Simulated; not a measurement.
G0W0 rungs for MgSiP2 (I-42d).

```xyz
8
Lattice="-2.8605 2.8605 5.0475 2.8605 -2.8605 5.0475 2.8605 2.8605 -5.0475" Properties=species:S:1:pos:R:3 pbc="T T T"
Mg    0.0000    0.0000    5.0475
Mg    2.8605    0.0000    2.5238
Si    0.0000    0.0000    0.0000
Si    0.0000    2.8605    2.5238
P     1.1893    1.4303    1.2619
P     1.4303    4.5317   -1.2619
P     1.6712    1.4302    6.3094
P     1.4303   -1.6712    3.7856
```

Geometry: measured cell, ions relaxed with LDA. The runs that relaxed it are not among those shown.

Runs so far (start LDA, PAW set soft_1 files, 4×4×4 mesh). Times are wall times on 1 × NVIDIA GB200 with 24 threads of Arm Neoverse V2, shared host, good to a factor of about two.

```
bands summed  cutoff (eV)  gap on the mesh (eV)   time
         185           57                 1.640  3.6 s
         480          114                 1.841  7.6 s
```

What should the next rung give, with 1006 bands and screening to 190 eV, and where is the limit?

The error falls about as one over the bands when the cutoff rises with them. A line through the two highest rungs given predicts 1.907 eV; the run gave 1.930 eV, close to it. The two highest rungs put the limit near 2.010 eV, the pair below near 1.968 eV; their difference is a rough measure of what is unsettled in bands and cutoff; the mesh is a separate error.

Gaps are over the mesh's points; an edge off the mesh would be missed. Limits: not at the basis limit.

[Paths, hosts, dates, memory and timing lines, banners, echoed tables and standing remarks are left out of the program output.]

[Logs are printed without paths, hosts, clocks, repeated set-up lines and the standing remarks that a program may print on its own settings, such as how far it seeks lower states.]

[Runs of the session that timed out or met a known fault of the program may be left out.]

[Cells called generated may have been cut or substituted from an entry of the Crystallography Open Database or the Materials Project.]

[Hosts, paths, dates, database ids (printed as entryN), source tags and the programs' standing remarks are cut or masked in the printed files.]
